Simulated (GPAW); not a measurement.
Entries from a set of simulations; values are calculated unless marked as measured.

## Quasiparticle gap of Li3OBr (Pm-3m) in GPAW

The structure is cubic, space group Pm-3m (No. 221). Conventional cell: a = 3.949 Å, b = 3.949 Å, c = 3.949 Å, α = 90.00°, β = 90.00°, γ = 90.00°. Li has 2 O at 1.97 Å and 8 Li at 2.79 Å and 4 Br at 2.79 Å nearest. Nearest to Br lie 12 Li at 2.79 Å. O has 6 Li at 1.97 Å nearest. Farther neighbours and most contacts between anions are not listed.

```xyz
5
Lattice="3.9486 0.0000 0.0000 0.0000 3.9486 0.0000 0.0000 0.0000 3.9486" Properties=species:S:1:pos:R:3 pbc="T T T"
Li    1.9743    0.0000    0.0000
Li    0.0000    0.0000    1.9743
Li    0.0000    1.9743    0.0000
Br    1.9743    1.9743    1.9743
O     0.0000    0.0000    0.0000
```

| Item | Value |
| --- | --- |
| method | DFT, LDA, plane waves, PAW (and 1 further level or step) |
| program | GPAW 26.7.0 |
| settings of one run | cutoff 600 eV, GPAW PAW setups 1.2.1 data release, 4×4×4 k-mesh, nbands 405 |
| cost | 3 runs, 1.7 min in all on 4 MPI ranks of Arm Neoverse V2, shared host (the runs of this entry) |
| notes | The cell and positions are those that the Materials Project relaxed with its own functionals (PBE, PBE+U or r2SCAN), kept fixed. Limits: no spin-orbit coupling. Bands and cutoff are finite, so the gap is not at the basis limit. The miss can reach some tenths of an eV and take either sign; the mesh is an error of its own. The 4×4×4 mesh is coarse for this cell, which bears on the long-range parts of exchange and screening. |
| LDA gap | 4.23 eV, direct |
| G0W0 gap on the mesh | 6.26 eV |
| GW settings | 4×4×4 mesh, 183 bands, screening to 120 eV, Godby-Needs plasmon pole |
| known limits | not at the basis limit; no spin-orbit coupling; coarse k mesh |

G0W0 moves the gap on the mesh from 4.23 eV to 6.26 eV (+2.03 eV), with Z of 0.77 and 0.84 at the edges. Only 2 of the mesh's irreducible points were corrected, so a valley elsewhere could overtake.

[Paths, hosts, dates, memory and timing lines, banners, echoed tables and standing remarks are left out of the program output.]

[Logs are printed without paths, hosts, clocks, repeated set-up lines and the standing remarks that a program may print on its own settings, such as how far it seeks lower states.]

[Runs of the session that timed out or met a known fault of the program may be left out.]

[Hosts, paths, dates, database ids (printed as entryN), source tags and the programs' standing remarks are cut or masked in the printed files.]
